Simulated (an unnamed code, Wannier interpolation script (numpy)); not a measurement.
# BeCo: cost and accuracy of the Hall conductivities, part 2 of 3

Cheaper and tighter settings are run for BeCo. Which results move, and what do they cost?

unnamed code; PBE, plane waves, spinors with spin–orbit coupling; Wannier interpolation.

So far. Step 5 (Self-consistent run, the unnamed code): The largest moment ends at 0.45 μB, far under the largest typed one. Step 5 (Self-consistent run, the unnamed code): Against the run before, the free energy moves by -425 meV an atom.

### 6. The Wannier set

Level of this step: PBE plane-wave DFT on spinors with spin-orbit coupling, norm-conserving fully relativistic potentials; Wannier functions (unnamed code).

The Wannier step is made anew for this run.

Trial orbitals: Be 2s, Be 2p, Co 4s, Co 4p and Co 3d (26 spinor functions). The windows are counted from the Fermi energy of the run before: outer to 48.0 eV above it, frozen to 3.0 eV.

File input.yaml:

```yaml
crystal:
  lattice:
    - [2.606, 0.0, 0.0]
    - [0.0, 2.606, 0.0]
    - [0.0, 0.0, 2.606]
  atoms:
    - { symbol: Be, position: [0.0, 0.0, 0.0] }
    - { symbol: Co, position: [0.5, 0.5, 0.5], spin: 2.0, spin_axis: [0.0, 0.0, 1.0] }
kpoints:
  mp_grid: { grid: [8, 8, 8] }
scf:
  occupations: { method: fermi_dirac, width: 0.05 }
  n_extra_bands: 17
  max_iter: 120
hamiltonian:
  xc: pbe
  pseudopotentials: { kind: nc_fr }
magnetization:
  noncollinear: true
  spin_orbit: true
basis:
  ecutwfc: 1040.0
checkpoint:
  read: ck
  post_process_only: true
output:
  wannier:
    kmesh: [5, 5, 5]
    projections:
      - { species: Be, l: s, shell: 2 }
      - { species: Be, l: p, shell: 2 }
      - { species: Co, l: s, shell: 4 }
      - { species: Co, l: p, shell: 4 }
      - { species: Co, l: d, shell: 3 }
    seedname: w
    disentanglement:
      window: [5.32, 63.09]
      frozen_window: [5.32, 18.09]
      conv_tol: 1.0e-07
      mix: 1.0
    minimise: true
    conv_tol: 1.0e-05
    max_iter: 1500
    write_tb: true
    ahc: { kmesh: [20, 20, 20], sigma_tolerance_s_per_cm: 10.0 }
```

Launch:

```console
dft run input.yaml --threads 2 --pin off --max-ram 5120MiB --backend cpu --events-out ev --progress --plain --runs-dir out
```

Numbers of over 12 decimals in the logs are rounded to 6 here.

Output:

```text
[...]
Be: the file doesn't list 2p, so it is added from the neutral free atom
Co: the file doesn't list 4p, so it is added from the neutral free atom
[...]
Crystal: 2 atoms, lattice volume = 17.698 Å³
Basis set: ecut = 1040 eV, 1357 PW (Γ)
Bands: 38, of which v1, the nominal top of the filled ones, is band 21 counted from 1 (20 counted from 0)
Symmetry: 8 space group operations + 8 with time reversal
[...]
k-point 0: bands = [... 17 lower, 14.7594, 14.7981, 15.2495, 15.2950, 15.3342, 22.5806, 22.5941, 22.6574, ... 13 higher]
  k-point 1: bands = [... 17 lower, 14.5962, 14.7705, 15.0302, 15.1160, 15.3082, 21.1166, 21.1276, 23.1247, ... 13 higher]
  k-point 2: bands = [... 17 lower, 14.1611, 14.5664, 14.6243, 14.8295, 15.3433, 18.5757, 18.7137, 24.4966, ... 13 higher]
  k-point 74: bands = [... 17 lower, 15.4528, 15.9654, 15.9658, 21.5082, 21.5175, 21.7247, 21.7343, 21.7433, ... 13 higher]
[...]
[key lines of the parts left out:]
Magnetization: |M| = 0.4258 μB,  M = (-0.0000, +0.0000, +0.4258) μB
Free energy (F): -4543.968525 eV
Fermi energy:    15.088081 eV
```

Run time: 99 s. Hardware: 2 threads of Arm Neoverse V1, shared host; peak memory 0.85 GiB.

Read from the output:

- gauge-invariant spread: 13.91 Å²
- total spread: 18.05 Å²
- line searches of the spread: 38
- subspace iterations: 49
- mean miss of frozen states between mesh points: 0.008436 eV

The run warns that some states missed the solver's threshold; the test on the path below shows whether that reached the model.

### 7. Sums over the zone

The script again builds its own model from the overlaps and sums it.

File berry.in:

```
seed = w
model = projections
fermi_energy = 15.08808
temperature = 200
threads = 2
electrons = 11
moments = -0.000 0.000 0.003  0.000 -0.000 0.446
meshes = 20 20 20  45 45 45  70 70 70
reduce_mesh = true
outer_window = 5.32 62.62
frozen_window = 5.32 18.09
subspace_iterations = 15
spread_steps = 150
start = atomic
broadening = 0.1
plane = -0.0 -0.5 -0.5  0 1 0  0 0 1
plane_points = 61
node_window = 0.2
node_mesh = 14
tight_binding_limit = true
bands_file = bands.tsv
path = 0 0 0  0 0.5 0  0.5 0.5 0  0 0 0  0.5 0.5 0.5  0 0.5 0
check_window = 1.5
```

Launch:

```console
python berry.py berry.in
```

Output:

```text
Wannier interpolation of Berry-phase quantities

 bands 62, functions 26, k-points 125 (5 5 5), neighbours 6
 states in the outer window: 44 to 51; frozen: 12 to 14
 subspace: Omega_I = 13.9488 A^2 after 15 iterations; least singular value of the projections 1.00e-01; spread descent 44 steps; share on the trial orbitals 0.9918
 total spread 22.7419 A^2
   n      centre (A)                     spread (A^2)
   1    0.0000    0.0000    0.0000     0.9682
   2    0.0000    0.0000    0.0000     0.9702
   3    0.0000    0.0000    0.0000     0.8171
   4    0.0000    0.0000    0.0000     0.8201
   5    0.0000    0.0000    0.0000     0.8171
   6    0.0000    0.0000    0.0000     0.8201
[...]
sums are averaged over 16 operations of the point group (8 with time reversal)
 Fermi level of the model for 11 electrons at 200 K: 15.0654 eV (-23 meV from the typed one)

 bands on the path within 1.5 eV of the Fermi level: miss against the run's own, r.m.s. 14.4 meV, largest 61 meV (969 levels)
 model ready after 10 s

 anomalous Hall conductivity at the Fermi level (S/cm)
   mesh            T = 0: yz          zx          xy    |  T: yz          zx          xy       seconds   points summed
   20   20   20          0.0         0.0       248.5  |         0.0         0.0       249.8       5.4      8000
   45   45   45          0.0         0.0       249.1  |         0.0         0.0       231.4       6.2      9375
   70   70   70          0.0         0.0       239.1  |         0.0         0.0       272.8      23.2     36000
 mesh 20 20 20: spin Hall z:xy x:yz y:zx     116.2     392.5     238.6; orbital    1063.9     830.3     815.6; Nernst   0.000   0.000  -0.389
 mesh 45 45 45: spin Hall z:xy x:yz y:zx     150.3     327.5     218.5; orbital     926.3     863.2     873.6; Nernst   0.000   0.000  -0.463
 mesh 70 70 70: spin Hall z:xy x:yz y:zx     131.1     278.1     162.1; orbital     943.5     908.9     924.0; Nernst   0.000   0.000  -0.343
 without the off-diagonal position elements, mesh 45 45 45, at T:         0.0         0.0       232.2
 largest part removed by the averaging on the shifted mesh 20 20 20 (noise of model and mesh): ahc 7, shc 133, ohc 299

 at the Fermi level, T = 200 K: states below 11.000, density of states 1.863 /eV a cell
 anomalous Nernst conductivity yz zx xy (A/(m K)):     0.000     0.000    -0.343
 plasma energies xx yy zz (eV):    6.708    6.708    6.728
 spin moment of the model (muB):    0.000    0.000    0.430
 orbital moment about the atoms (muB):   0.0000   0.0000   0.0390
 spin Hall conductivity ((hbar/e) S/cm); rows current, columns field
   x         0.0        0.0        0.0
             0.0        0.0      278.1
             0.0     -162.1        0.0
   y         0.0        0.0     -278.1
             0.0        0.0        0.0
           162.1        0.0        0.0
   z         0.0      131.1        0.0
          -131.1        0.0        0.0
             0.0        0.0        0.0
 orbital (atom-centred) Hall conductivity ((hbar/e) S/cm); rows current, columns field
   x         0.0        0.0        0.0
             0.0        0.0      908.9
             0.0     -924.0        0.0
   y         0.0        0.0     -908.9
             0.0        0.0        0.0
           924.0        0.0        0.0
   z         0.0      943.5        0.0
          -943.5        0.0        0.0
             0.0        0.0        0.0
[...]
curvature map on 61 x 61 points: largest |Omega| x y z (A^2)        0.0        3.3        9.1

 touching points of neighbouring bands within 0.2 eV: 14 found (6 s; the search isn't exhaustive)
    k (fractional)              lower band  E-EF (eV)  Chern number
   0.0276  -0.1326   0.0000       10      -0.024 line or unresolved
  -0.1326   0.0276   0.0000       10      -0.024 line or unresolved
  -0.0456  -0.0663   0.0000       10       0.133 line or unresolved
   0.0278   0.1527   0.0000       10      -0.091 line or unresolved
   0.1527   0.0278   0.0000       10      -0.091 line or unresolved
  -0.3524  -0.4045   0.5000        8       0.107 line or unresolved
  -0.4045  -0.3524   0.5000        8       0.107 line or unresolved
  -0.0313   0.1726   0.0000       10      -0.164 line or unresolved
   0.1726  -0.0313   0.0000       10      -0.164 line or unresolved
   0.3928  -0.3459  -0.5000        8       0.038 line or unresolved
  -0.3459   0.3928  -0.5000        8       0.038 line or unresolved
   0.1864  -0.1379   0.5000       11      -0.152 line or unresolved
  -0.1379   0.1864   0.5000       11      -0.152 line or unresolved
   0.1623   0.1599   0.5000       11      -0.145 line or unresolved

 done after 58 s
```

The job ended after 59 s (2 threads; peak memory 0.38 GiB; 1.7 min of CPU time).

Counting electrons on the dense mesh moves the Fermi energy by -23 meV from the typed one; the mesh and smearing of the self-consistent run and the miss of the model all enter. All sums of the script use the moved value.

The model follows the run's bands within 1.5 eV of the Fermi energy to 14 meV r.m.s. and 61 meV at worst, inside the 50 and 400 meV that were set as limits.

On the meshes from coarse to fine the Hall conductivity along the spin axis at 200 K reads 250, 231 and 273 S/cm. The last step changes it by about 15 %, so the sum is not converged.

On the meshes from coarse to fine the spin Hall component z:xy at 200 K reads 116, 150 and 131 (hbar/e) S/cm. The last step changes it by about 15 %, so the sum is not converged.

### 8. SCF on spinors, the unnamed code

The chain is run anew with the cutoff, the self-consistent mesh, the Wannier mesh and the top of the frozen window raised together, so their effects aren't told apart.

Starting order: parallel moments, majority spin along (0.00, 0.00, 1.00).

input.yaml, the sections that differ from step 6:

```yaml
kpoints:
  mp_grid: { grid: [10, 10, 10] }
  band_path:
    path:
      - [0.0, 0.0, 0.0]
      - [0.0, 0.5, 0.0]
      - [0.5, 0.5, 0.0]
      - [0.0, 0.0, 0.0]
      - [0.5, 0.5, 0.5]
      - [0.0, 0.5, 0.0]
    npoints: 15
basis:
  ecutwfc: 1310.0
output:
  write_bands: true
  eigenvalues: true
checkpoint:
  write: ck
# crystal, scf, hamiltonian, magnetization: as in step 6
```

Launch:

```console
dft run input.yaml --threads 2 --pin off --max-ram 5120MiB --backend cpu --events-out ev --progress --plain --runs-dir out
```

Output:

```text
[...]
Crystal: 2 atoms, lattice volume = 17.698 Å³
Basis set: ecut = 1310 eV, 1935 PW (Γ)
Bands: 38, of which v1, the nominal top of the filled ones, is band 21 counted from 1 (20 counted from 0)
Symmetry: 8 space group operations + 8 with time reversal
[...]
k-points: 126 of 1000 (time reversal used)
Projection manifold: j_resolved (fully-relativistic pseudo-atomic orbitals)
[...]
k-point 0: bands = [... 17 lower, 14.6951, 14.7338, 15.2629, 15.3075, 15.3469, 22.5879, 22.5972, 22.6678, ... 13 higher]
  k-point 1: bands = [... 17 lower, 14.6002, 14.7029, 15.1165, 15.2003, 15.3159, 21.5888, 21.5971, 22.9513, ... 13 higher]
  k-point 2: bands = [... 17 lower, 14.2783, 14.7112, 14.7692, 14.8653, 15.3397, 19.5518, 19.6420, 23.8775, ... 13 higher]
  k-point 125: bands = [... 17 lower, 15.4277, 15.9407, 15.9411, 21.5009, 21.5149, 21.7140, 21.7293, 21.7428, ... 13 higher]
[key lines of the parts left out:]
SCF converged after 15 iterations
Magnetization: |M| = 0.4829 μB,  M = (-0.0000, +0.0000, +0.4829) μB
Free energy (F): -4544.101953 eV
Fermi energy:    15.060435 eV
```

It took 76 s on 2 threads; peak memory 0.74 GiB.

This step gave:

```
Fermi energy  : 15.06 eV
magnetization : 0.4829 μB
```

The largest moment ends at 0.49 μB, far under the largest typed one.

Against the run before, the free energy moves by -67 meV an atom.

### 9. Overlaps and projections

The Wannier step is made anew for this run.

Trial orbitals: Be 2s, Be 2p, Co 4s, Co 4p and Co 3d (26 spinor functions). The windows are counted from the Fermi energy of the run before: outer to 48.0 eV above it, frozen to 4.0 eV.

input.yaml, the sections that differ from step 8:

```yaml
kpoints:
  mp_grid: { grid: [10, 10, 10] }
checkpoint:
  read: ck
  post_process_only: true
output:
  wannier:
    kmesh: [7, 7, 7]
    projections:
      - { species: Be, l: s, shell: 2 }
      - { species: Be, l: p, shell: 2 }
      - { species: Co, l: s, shell: 4 }
      - { species: Co, l: p, shell: 4 }
      - { species: Co, l: d, shell: 3 }
    seedname: w
    disentanglement:
      window: [5.33, 63.06]
      frozen_window: [5.33, 19.06]
      conv_tol: 1.0e-07
      mix: 1.0
    minimise: true
    conv_tol: 1.0e-05
    max_iter: 1500
    write_tb: true
    ahc: { kmesh: [21, 21, 21], sigma_tolerance_s_per_cm: 25.0 }
# crystal, scf, hamiltonian, magnetization, basis: as in step 8
```

Output:

```text
Be: the file doesn't list 2p, so it is added from the neutral free atom
Co: the file doesn't list 4p, so it is added from the neutral free atom
[...]
Crystal: 2 atoms, lattice volume = 17.698 Å³
Basis set: ecut = 1310 eV, 1935 PW (Γ)
Bands: 38, of which v1, the nominal top of the filled ones, is band 21 counted from 1 (20 counted from 0)
Symmetry: 8 space group operations + 8 with time reversal
[...]
k-point 0: bands = [... 17 lower, 14.6951, 14.7338, 15.2629, 15.3075, 15.3469, 22.5879, 22.5972, 22.6678, ... 13 higher]
  k-point 1: bands = [... 17 lower, 14.6002, 14.7029, 15.1165, 15.2003, 15.3159, 21.5888, 21.5971, 22.9513, ... 13 higher]
  k-point 2: bands = [... 17 lower, 14.2783, 14.7112, 14.7692, 14.8653, 15.3397, 19.5518, 19.6420, 23.8775, ... 13 higher]
  k-point 125: bands = [... 17 lower, 15.4277, 15.9407, 15.9411, 21.5009, 21.5149, 21.7140, 21.7293, 21.7428, ... 13 higher]
[...]
[key lines of the parts left out:]
Magnetization: |M| = 0.4829 μB,  M = (-0.0000, +0.0000, +0.4829) μB
Free energy (F): -4544.101953 eV
Fermi energy:    15.060435 eV
```

It took 3.5 min on 2 threads; peak memory 2.5 GiB; 6.9 min of CPU time.

This step gave:

```
gauge-invariant spread                         : 14.48 Å²
total spread                                   : 18.75 Å²
line searches of the spread                    : 58
subspace iterations                            : 78
mean miss of frozen states between mesh points : 0.002748 eV
```

The run warns that some states missed the solver's threshold; the test on the path below shows whether that reached the model.

(Part 2 of 3 ends here.)

[Logs and program files are shortened in this print: banners, set-up blocks, solver, clock and traceback lines can be left out without a mark of their own.]

[Logs are printed without paths, hosts, clocks, repeated set-up lines and the standing remarks that a program may print on its own settings, such as how far it seeks lower states.]

[Hosts, paths, dates, database ids (printed as entryN), source tags and the programs' standing remarks are cut or masked in the printed files.]

[Where a cell is said to come from a database of computed structures, the database is the Materials Project.]

[Lattice constants of own cells that a recipe calls measured were typed without a cited source.]
